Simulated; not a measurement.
## CaCo2As2: the spin model worked by hand

Task: from a short table of exchange couplings for CaCo2As2, derive the molecular field and what follows from it.

Method: PBEsol; plane-wave spin-polarised DFT, collinear, PAW, exchange couplings from one run's states; PAW set soft_1.

In doubt: couplings from runs with rigid moments are approximate, which bears on exchange couplings and what follows from them.

### 1. The structure

The structure is tetragonal, space group I4/mmm (No. 139). The conventional cell has a = 4.009 Å, b = 4.009 Å, c = 10.094 Å, α = 90.00°, β = 90.00°, γ = 90.00°. Nearest to Ca lie 10 As at 3.15 to 3.67 Å and 8 Co at 3.22 Å. Co has 4 As at 2.31 Å and 4 Co at 2.83 Å and 4 Ca at 3.22 Å nearest. Nearest to As lie 4 Co at 2.31 Å and 5 As at 2.76 to 3.64 Å and 5 Ca at 3.15 to 3.67 Å. Farther neighbours are not listed.

### 2. What the run gave

input.yaml reads:

```yaml
crystal:
  lattice:
    - [-2.0043614094, 2.0043614094, 5.0470084001]
    - [2.0043614094, -2.0043614094, 5.0470084001]
    - [2.0043614094, 2.0043614094, -5.0470084001]
  atoms:
    - { symbol: Ca, position: [0.0, 0.0, 0.0] }
    - { symbol: Co, position: [0.75, 0.25, 0.5], spin: 0.6 }
    - { symbol: Co, position: [0.25, 0.75, 0.5], spin: 0.6 }
    - { symbol: As, position: [0.36348384, 0.36348384, 0.0] }
    - { symbol: As, position: [0.63651616, 0.63651616, 0.0] }
magnetization:
  spin_polarized: true
kpoints:
  mp_grid: { grid: [14, 14, 14] }
  band_path:
    path:
      - [0.0, 0.0, 0.0]
      - [0.0, 0.0, 0.5]
      - [0.25, 0.25, 0.25]
      - [0.0, 0.5, 0.0]
      - [0.0, 0.0, 0.0]
      - [0.5, 0.5, -0.5]
      - [0.2894297496, 0.7105702504, -0.2894297496]
    npoints: 11
hamiltonian:
  xc: pbesol
  pseudopotentials: { kind: paw, paw: { folder: soft_1 }, xc_functional: pbe }
scf:
  occupations: { method: fermi_dirac, width: 0.1 }
  lower_state_search: "off"
output:
  write_bands: true
  eigenstates:
    nscf_kmesh: { grid: [14, 14, 14] }
    top_band: c74
    exchange_couplings: { magnetic: [{ species: Co }] }
checkpoint:
  read: ground.run
```

Started as:

```sh
$ dft run input.yaml --threads 4 --pin off --max-ram 8192MiB --backend cpu --events-out ev --progress --plain --runs-dir out
```

Numbers of over 12 decimals in the logs are rounded to 6 here.

The program printed:

```text
[...]
k-point 0 ↑: bands = [... 33 lower, 12.2389, 12.3993, 12.3993, 12.5383, 14.0857, 14.8065, 14.8065, 16.0804, ... 5 higher]
  k-point 1 ↑: bands = [... 33 lower, 12.1876, 12.2175, 12.3495, 12.7125, 13.7586, 14.4421, 15.2777, 16.4369, ... 5 higher]
  k-point 2 ↑: bands = [... 33 lower, 12.0473, 12.0595, 12.2202, 12.8556, 13.3461, 13.9525, 16.0780, 16.7512, ... 5 higher]
  k-point 243 ↓: bands = [... 33 lower, 12.9226, 12.9226, 13.6450, 13.6999, 14.4455, 14.9590, 16.0041, 16.2083, ... 5 higher]
[key lines of the parts left out:]
SCF converged after 3 iterations
Magnetization: 1.2694 μB (37.6347 up, 36.3653 down)
Free energy (F): -21609.060859 eV
Fermi energy:    13.452915 eV
```

Wall time 3.8 min (4 threads of Arm Neoverse V2, shared host); peak memory 2.5 GiB; 15 min of CPU time.

No rotation is typed; constrained moments failed or did not fit here, and the run fell back to rigid ones.

This run about the ferromagnetic state, at rigid moments, gave the couplings below. The convention is E = −Σ J_ij e_i·e_j over ordered pairs of unit vectors, so every pair counts twice and J > 0 favours parallel moments. The Co atoms that carry the moments see the same couplings, so one of them stands for all; s is +1 for neighbours whose moment is parallel in this state and −1 for opposed ones.

```
distance (Å)  neighbours z   s  J (meV)
        2.83             4  +1      6.3
        4.01             4  +1   -0.125
        5.05             2  +1   0.0732
        5.67             4  +1     1.44
        5.79             8  +1   0.0172
        6.34             8  +1   -0.107
        6.45             4  +1   -0.032
        6.45             4  +1    0.116
```

Shells beyond 6.45 Å are left out: from this cut on the running sum stays, over the next shells, within 2.5 % of the sum out to 11.7 Å, so closeness to the program's value is partly built in; the exercise shows the formula.

### 3. The molecular field

In mean field each spin sees h = 2 J₀ m along its own direction, with J₀ = Σ z s J (the 2 comes from counting each pair twice). For classical unit spins m = coth x − 1/x with x = h/k_BT, which is x/3 for small x, so order sets in at k_BT = 2 J₀/3.

| distance (Å) | z × s × J | term (meV) | running J₀ (meV) | 2 J₀/3k_B (K) |
| --- | --- | --- | --- | --- |
| 2.83 | 4 × (+1) × (6.3) | 25.2 | 25.2 | 195 |
| 4.01 | 4 × (+1) × (-0.125) | -0.5 | 24.7 | 191 |
| 5.05 | 2 × (+1) × (0.0732) | 0.146 | 24.8 | 192 |
| 5.67 | 4 × (+1) × (1.44) | 5.76 | 30.6 | 237 |
| 5.79 | 8 × (+1) × (0.0172) | 0.138 | 30.7 | 238 |
| 6.34 | 8 × (+1) × (-0.107) | -0.856 | 29.9 | 231 |
| 6.45 | 4 × (+1) × (-0.032) | -0.128 | 29.8 | 230 |
| 6.45 | 4 × (+1) × (0.116) | 0.464 | 30.2 | 234 |

With k_B = 0.08617 meV/K: T = 2 × 30.22 / (3 × 0.08617) = 234 K. The program, summing all shells, gives 237 K.

### 4. A check against total energies

The energy of a collinear order is −Σ z s J a spin, with the signs s of that order. Summed by program over every pair out to 11.7 Å, against the free energies of self-consistent runs at a smearing of 0.1 eV (meV a magnetic atom, above «ferro ++»; q in fractions of the reciprocal vectors of the smallest cell):

| typed order | from the couplings | self-consistent | largest moment (μB) |
| --- | --- | --- | --- |
| antiferro q=(1/2,1/2,1/2) +−+− | 2.48 | 2.37 | 0.59 |
| antiferro q=(0,0,1/2) +−−+ | 24.7 | 20.5 | 0.39 |
| antiferro q=(0,0,1/2) +−+− | 24.6 | 20.6 | 0.39 |

### 5. Summary of results

| Property | Result |
| --- | --- |
| J₀ from the table | 30.2 meV |
| mean-field temperature by hand | 234 K |
| mean-field temperature of the program | 237 K |

What this shows: The table gives J₀ = 30.2 meV and a mean-field temperature of 234 K, 1.5 % from the program's value. Summed by distance, the neighbours at 2.83 Å support the order most, with 25.2 meV. The couplings miss the energies of the other orders by up to 20 %; leaving out the last 1 Å of pairs moves the sums by up to 0.0635 meV. Fluctuations lower the estimate: 138 K by Tyablikov, against 237 K in mean field.

**Limits.** In sibling runs with other settings (strain; 6 of 6 at rigid moments) the mean-field temperature, where this order stays the lowest by its couplings, runs from 204 to 239 K. This exercise is set only for crystals whose listed pairs give the program's mean-field value within 4 %, so that agreement is no test of the method. Temperatures are for classical spins of fixed length. Couplings at rigid moments can miss size and sign. Moments collapsed or turned in other starts, so a Heisenberg model is a rough guide here. The cell is a computed entry of a database, at its computed volume; whether it is the phase that this substance takes at low temperature was not checked, so the results belong to this structure alone. Left out of this account: 1 Monte Carlo run that failed a check (kept pairs that miss the full mean field or do not join the spins in all directions, a cold end out of equilibrium, or a doubtful anisotropy). The program's own search for lower states was off in the run that this rests on.

[Logs and program files are shortened in this print: banners, set-up blocks, solver, clock and traceback lines can be left out without a mark of their own.]

[Logs are printed without paths, hosts, clocks, repeated set-up lines and the standing remarks that a program may print on its own settings, such as how far it seeks lower states.]

[Hosts, paths, dates, database ids (printed as entryN), source tags and the programs' standing remarks are cut or masked in the printed files.]

[Where a cell is said to come from a database of computed structures, the database is the Materials Project.]
